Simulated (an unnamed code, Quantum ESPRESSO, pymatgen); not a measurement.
**Ba2CaMoO6: relaxed cells against the measured structure**

A determination of Ba2CaMoO6 (doi:10.1016/j.jssc.2011.11.007, 2012; from the Crystallography Open Database) has the symmetry Fm-3m by its coordinates and, in the standard setting, a = 8.3801 Å; the temperature isn't stated. No second independent entry passed a screen for date, conditions and known doubts. An edge of 8.37823 Å at 300 K is reported in arxiv:2011.00103. The calculations give a static lattice, without the thermal and zero-point expansion that the measured cell holds, so a cell somewhat smaller than measured can be the better one. How near does each level of theory come, and at what cost?

Calculated with the unnamed code; plane-wave DFT, scalar-relativistic, without spin-orbit coupling; levels PBEsol, LDA, r2SCAN, r2SCAN+rVV10 and PBEsol-D3(BJ), program as each step says.

Most raw output is cut from this account.

## (1) Set-up

The structure is cubic, space group Fm-3m (No. 225). The conventional cell has a = 8.380 Å, b = 8.380 Å, c = 8.380 Å, α = 90.00°, β = 90.00°, γ = 90.00°. Nearest to Ba lie 12 O at 2.97 Å. Nearest to Ca lie 6 O at 2.28 Å. Mo has 6 O at 1.91 Å nearest. O has 1 Mo at 1.91 Å and 1 Ca at 2.28 Å and 4 Ba at 2.97 Å nearest. Farther neighbours and most contacts between anions are not listed.

## (2) PBEsol, the base run

PBEsol is the base level; it sets the cell against which the other runs are read. The cutoff is 420 eV.

Input file input.yaml:

```yaml
crystal:
  lattice:
    - [0.0, 4.1900565, 4.1900565]
    - [4.1900565, 0.0, 4.1900565]
    - [4.1900565, 4.1900565, 0.0]
  atoms:
    - { symbol: Ba, position: [0.25, 0.25, 0.25] }
    - { symbol: Ba, position: [0.75, 0.75, 0.75] }
    - { symbol: Ca, position: [0.0, 0.0, 0.0] }
    - { symbol: Mo, position: [0.5, 0.5, 0.5] }
    - { symbol: O, position: [0.72814, 0.27186, 0.27186] }
    - { symbol: O, position: [0.27186, 0.72814, 0.27186] }
    - { symbol: O, position: [0.27186, 0.72814, 0.72814] }
    - { symbol: O, position: [0.72814, 0.27186, 0.72814] }
    - { symbol: O, position: [0.27186, 0.27186, 0.72814] }
    - { symbol: O, position: [0.72814, 0.72814, 0.27186] }
kpoints:
  mp_grid: { grid: [6, 6, 6] }
scf:
  occupations: { method: fermi_dirac, width: 0.05 }
hamiltonian:
  xc: pbesol
  pseudopotentials: { kind: paw, paw: { folder: soft_1 }, xc_functional: pbe }
relax:
  f_tol: 0.01
  max_steps: 60
  cell: { stress_tol: 0.02 }
output:
  forces: true
  stress: true
  write_density: true
  write_potential: true
  elf: true
  volumetric_format: npy
```

On the command line:

```console
$ dft run input.yaml --threads 4 --pin off --max-ram 16384MiB --backend cpu --events-out ev --progress --plain --runs-dir out
```

Elapsed: 21 s, on 4 threads of Arm Neoverse V1, shared host; peak memory 0.6 GiB.

The PAW files were generated with PBE; the program regenerates their frozen core and local potential for this functional.

The steps of the relaxation:

```tsv
step	energy less that of the first step (eV)	largest force component (eV/Å)	pressure (GPa)	volume (Å³)
1	0.0000	0.3334	-1.15	147.13
2	-0.0242	0.0796	1.01	143.55
3	-0.0265	0.0110	-0.11	144.97
4	-0.0268	0.0005	0.00	144.87
5*	-0.0227	0.0006	-0.05	144.87
6	-0.0228	0.0001	0.00	144.81
7*	-0.0227	0.0001	0.00	144.81
```

Relaxation steps marked * repeat the geometry before them on a plane-wave basis chosen anew for their cell, so energy and pressure can jump there.

Forces are held to the 48 operations that the run works with; a distortion that breaks them can't arise in this run.

```tsv
conventional cell, symmetrised	before	after	change
a (Å)	8.380	8.336	-0.5 %
b (Å)	8.380	8.336	-0.5 %
c (Å)	8.380	8.336	-0.5 %
volume (Å³/atom)	14.71	14.48	-1.6 %
```

The atoms that moved most (Å, as changes of fractional coordinates times the final cell):

```tsv
atom	dx	dy	dz	length
O7	0.014	0.000	0.000	0.014
O8	0.000	0.014	0.000	0.014
O10	0.000	0.000	0.014	0.014
O5	-0.014	0.000	0.000	0.014
O6	0.000	-0.014	0.000	0.014
O9	0.000	0.000	-0.014	0.014
```

The relaxed structure:

```xyz
10
Lattice="0.0000 4.1680 4.1680 4.1680 0.0000 4.1680 4.1680 4.1680 0.0000" Properties=species:S:1:pos:R:3 pbc="T T T"
Ba    2.0840    2.0840    2.0840
Ba    6.2520    6.2520    6.2520
Ca    0.0000    0.0000    0.0000
Mo    4.1680    4.1680    4.1680
O     2.2523    4.1680    4.1680
O     4.1680    2.2523    4.1680
O     6.0837    4.1680    4.1680
O     4.1680    6.0837    4.1680
O     4.1680    4.1680    2.2523
O     4.1680    4.1680    6.0837
```

Conventional cell: a = 8.3360 Å (-0.53 %); volume 14.481 Å³ an atom.

PBEsol: volume error -1.6 %.

ELF in the ac plane of the conventional cell at fractional y = 0.000, with atoms of Ca and Mo and O within 0.2 Å of it. It is the smooth field of the valence electrons, not physical close to the nuclei.

Ten even steps from '_' (0.01) to '@' (0.83), each cell a mean:
```
@@@@++::%%@@##%%**==%%##%%**==%%##%%@@++--%%@@
@@##--..##@@@@%%==::++##**----##@@@@%%--..**%%
--::____--****==::::--====::..--****++..__..--
++==::____........++%%%%%%##--........__..--++
@@@@##::________--%%@@**##@@++..______..++%%@@
**@@%%--________==%%@@**%%@@**..______..**@@%%
**@@%%--________::##@@@@@@%%++..______..**@@##
%%%%++..__....__..--++++++==..__........--##%%
==--::::==****--____::--::..__..++**++--..--==
**++::==%%@@@@**..--##@@%%++..==%%@@@@##::--**
####==**%%##@@%%::**@@@@@@%%::++@@%%##%%==**%%
++%%==**%%++%%%%::**@@@@@@@@--++@@****%%==####
%%##--**@@%%@@##::++@@@@@@##::++@@@@@@%%--++%%
++--..--##%%%%++....++****--__--##%%%%++::::==
**++--..::==--..__..::::::..__..::==--..::==**
%%@@**::________..++##%%%%**--________..==%%%%
++%%%%--________--%%@@%%@@@@**..______..**@@##
%%@@%%--________==%%%%++##@@**..______..**@@@@
%%%%++..________::##@@%%%%%%==__________--##%%
::::..__..----::..--******==::..----::____..::
**==....++%%%%**--..--====::::++%%%%##::__--++
@@@@==::%%@@%%@@++--##%%##++--%%@@@@@@==::##@@
@@@@**::%%%%++%%**++%%++##**==%%****@@++--@@@@
```
Columns run along a (8.3 Å), rows up along c (8.3 Å), edges of the conventional cell, whose origin can differ from the input's. Atoms in or near the plane, at fractional coordinates: Ca at (0.00, 0.00), Ca at (0.50, 0.50), Mo at (0.50, 0.00), Mo at (0.00, 0.50), O at (0.27, 0.00), O at (0.77, 0.50), O at (0.73, 0.00), O at (0.23, 0.50), O at (0.00, 0.27), O at (0.50, 0.77), O at (0.50, 0.23), O at (0.00, 0.73).

Valence density in the ac plane of the conventional cell at fractional y = 0.000, with atoms of Ca and Mo and O within 0.2 Å of it. It is the smooth field of the valence electrons, not physical close to the nuclei.

Ten even steps from '_' (0.0 e/Å³) to '@' (7.7 e/Å³), each cell a mean:
```
##==..__..==##==....++%%##--..::****::____::**
--..______..::..____::==--..____....________::
______________________....____________________
____________________..--::____________________
--..________________--%%**..________________::
%%--________________==@@**..______________..**
%%--________________..--::________________..**
--..________________________________________::
..__________________________________________..
==::____..::..______..--::________....____..--
%%++....==##==..__..==##++::____::****::..--##
@@**::..**@@**..__..++%%##--____--@@%%--..==%%
**--....::==::______--++==..____..==--..__::++
::..__________________....__________________..
....________________________________________..
++::__________________....________________..==
@@==________________::**==..______________::##
**::________________==@@##::______________..==
..__________________::**==..________________..
____________________......____________________
..__________________..::..__________________..
++::______::==::....--**++::__..----..____..==
%%++..__..**@@++..::**@@%%==..--%%%%--____--##
```
Columns run along a (8.3 Å), rows up along c (8.3 Å), edges of the conventional cell, whose origin can differ from the input's. Atoms in or near the plane, at fractional coordinates: Ca at (0.00, 0.00), Ca at (0.50, 0.50), Mo at (0.50, 0.00), Mo at (0.00, 0.50), O at (0.27, 0.00), O at (0.77, 0.50), O at (0.73, 0.00), O at (0.23, 0.50), O at (0.00, 0.27), O at (0.50, 0.77), O at (0.50, 0.23), O at (0.00, 0.73).

## (3) LDA

The local density approximation comes next; it usually gives cells that are too small.

input.yaml, as its differences from that of step 2:

```diff
@@ -21,3 +21,3 @@
 hamiltonian:
-  xc: pbesol
+  xc: lda
   pseudopotentials: { kind: paw, paw: { folder: soft_1 }, xc_functional: pbe }
@@ -30,5 +30 @@
   stress: true
-  write_density: true
-  write_potential: true
-  elf: true
-  volumetric_format: npy
```

Wall time 20 s (4 threads); peak memory 0.58 GiB; 73 s of CPU time.

Conventional cell: a = 8.2515 Å (-1.53 %); volume 14.046 Å³ an atom.

LDA: volume error -4.5 %, against -1.6 % for PBEsol; the edges move by 1.01 % at most.

## (4) r2SCAN

One rung up, r2SCAN tells covalent, metallic and weak bonds apart. The cutoff is 500 eV.

input.yaml, as its differences from that of step 3:

```diff
@@ -21,4 +21,4 @@
 hamiltonian:
-  xc: lda
-  pseudopotentials: { kind: paw, paw: { folder: soft_1 }, xc_functional: pbe }
+  xc: r2scan
+  pseudopotentials: { kind: paw, paw: { folder: soft_1 } }
 relax:
```

Wall time 19 s (4 threads); peak memory 0.99 GiB.

The PAW files were generated with PBE; the program regenerates their frozen core for this functional.

Conventional cell: a = 8.3905 Å (+0.12 %); volume 14.768 Å³ an atom.

r2SCAN: volume error +0.4 %, against -1.6 % for PBEsol; the edges move by 0.65 % at most.

## (5) PBEsol (QE, GBRV)

PBEsol is run once more in Quantum ESPRESSO, as an independent check.

Input file pw.in:

```
&control
  calculation = 'vc-relax'
  pseudo_dir = './'
  outdir = './tmp'
  disk_io = 'none'
  tstress = .true.
  tprnfor = .true.
  forc_conv_thr = 3.89e-04
  etot_conv_thr = 1.0e-4
  nstep = 60
/
&system
  ibrav = 0
  nat = 10
  ntyp = 4
  ecutwfc = 40
  ecutrho = 240
  occupations = 'smearing'
  smearing = 'fd'
  degauss = 0.00367
/
&electrons
  conv_thr = 5.0e-08
  mixing_beta = 0.4
  electron_maxstep = 120
/
&ions
/
&cell
  press_conv_thr = 0.15
/
ATOMIC_SPECIES
  Ba 137.327 ba_pbesol_v1.uspp.F.UPF
  Ca 40.078 ca_pbesol_v1.uspp.F.UPF
  Mo 95.950 mo_pbesol_v1.uspp.F.UPF
  O 15.999 o_pbesol_v1.2.uspp.F.UPF
CELL_PARAMETERS angstrom
  0.00000000 4.19005650 4.19005650
  4.19005650 0.00000000 4.19005650
  4.19005650 4.19005650 0.00000000
ATOMIC_POSITIONS crystal
  Ba 0.25000000 0.25000000 0.25000000
  Ba 0.75000000 0.75000000 0.75000000
  Ca 0.00000000 0.00000000 0.00000000
  Mo 0.50000000 0.50000000 0.50000000
  O 0.72814000 0.27186000 0.27186000
  O 0.27186000 0.72814000 0.27186000
  O 0.27186000 0.72814000 0.72814000
  O 0.72814000 0.27186000 0.72814000
  O 0.27186000 0.27186000 0.72814000
  O 0.72814000 0.72814000 0.27186000
K_POINTS automatic
  6 6 6 0 0 0
```

On the command line:

```console
$ OMP_NUM_THREADS=1 mpirun -n 4 pw.x -nk 4 -in pw.in > pw.x.log
```

Conventional cell: a = 8.3481 Å (-0.38 %); volume 14.545 Å³ an atom.

PBEsol (QE, GBRV): volume error -1.1 %, against -1.6 % for PBEsol; the edges move by 0.15 % at most.

## (6) r2SCAN+rVV10

Semilocal functionals miss long-range dispersion, so an attractive term is added, which should shrink the cell. rVV10 is a nonlocal functional of the density, not a sum over atom pairs. The cutoff is 500 eV.

input.yaml, as its differences from that of step 4:

```diff
@@ -23,2 +23,3 @@
   pseudopotentials: { kind: paw, paw: { folder: soft_1 } }
+  dispersion: rvv10
 relax:
```

On the command line:

```console
$ dft run input.yaml --threads 4 --pin off --max-ram 16384MiB --backend cpu --events-out ev --progress --plain --runs-dir out
```

Elapsed: 34 s, on 4 threads; peak memory 1.2 GiB.

Conventional cell: a = 8.3596 Å (-0.24 %); volume 14.605 Å³ an atom.

r2SCAN+rVV10: volume error -0.7 %, against +0.4 % for r2SCAN; the edges move by 0.37 % at most.

## (7) PBEsol-D3(BJ)

Semilocal functionals miss long-range dispersion, so an attractive term is added, which should shrink the cell.

input.yaml, as its differences from that of step 6:

```diff
@@ -21,5 +21,5 @@
 hamiltonian:
-  xc: r2scan
-  pseudopotentials: { kind: paw, paw: { folder: soft_1 } }
-  dispersion: rvv10
+  xc: pbesol
+  pseudopotentials: { kind: paw, paw: { folder: soft_1 }, xc_functional: pbe }
+  dispersion: d3bj
 relax:
```

Wall time 20 s (4 threads); peak memory 0.59 GiB; 76 s of CPU time.

Conventional cell: a = 8.2752 Å (-1.25 %); volume 14.167 Å³ an atom.

PBEsol-D3(BJ): volume error -3.7 %, against -1.6 % for PBEsol; the edges move by 0.73 % at most.

## (8) All runs together

```tsv
run	Δa (%)	ΔV (%)	largest atom shift from the start (Å)	wall time
PBEsol	-0.53	-1.6	0.014	21 s
LDA	-1.53	-4.5	0.020	20 s
r2SCAN	+0.12	+0.4	0.005	19 s
PBEsol (QE, GBRV)	-0.38	-1.1	0.013	–
r2SCAN+rVV10	-0.24	-0.7	0.009	34 s
PBEsol-D3(BJ)	-1.25	-3.7	0.021	20 s
```

Shifts are changes of fractional coordinates times the final cell. The unnamed code times are on 4 threads of Arm Neoverse V1, shared host.

## (9) Outcome

```json
{
 "measured volume": "14.713 Å³ an atom",
 "range over the levels shown, base settings": "-4.5 to +0.4 %",
 "a, r2SCAN": "8.3905 Å (measured 8.3801 Å)"
}
```

In words: Among the levels shown here at base settings, second runs of a level in another program or with other potentials apart, nearest the measured volume is r2SCAN (+0.4 %) and furthest LDA (-4.5 %). Thermal and zero-point motion add to the measured volume, from a few tenths of a percent in stiff or open networks to a few percent in soft salts, soft metals and crystals of the lightest elements, and a static lattice lacks it, so the fair target lies somewhat below the measured value, by an amount that wasn't calculated. The order among levels that lie close together is therefore not settled, and convergence was looked at for the base level at most. PBEsol adds 3.0 points of volume to LDA, and both lie below the measurement. Dispersion changes the volume by -1.1 points in r2SCAN+rVV10 and -2.1 points in PBEsol-D3(BJ). PBEsol (QE, GBRV) lands +0.4 points from the PBEsol run in the unnamed code; its own cutoff and mesh weren't tested. Among the unnamed-code levels shown, wall times run from 19 s (r2SCAN) to 34 s (r2SCAN+rVV10); they depend on the number of relaxation steps and on a shared host as well as on the functional. The series held 16 more runs that this account leaves out, of which 6 used unsound settings on purpose. A further level at base settings is among them, so «nearest», «furthest» and the ranges hold for the levels shown alone.

[Logs are printed without paths, hosts, clocks, repeated set-up lines and the standing remarks that a program may print on its own settings, such as how far it seeks lower states.]

[Hosts, paths, dates, database ids (printed as entryN), source tags and the programs' standing remarks are cut or masked in the printed files.]

[Quantum ESPRESSO's closing line is left out.]

[This study's Quantum ESPRESSO runs used version 7.5.]
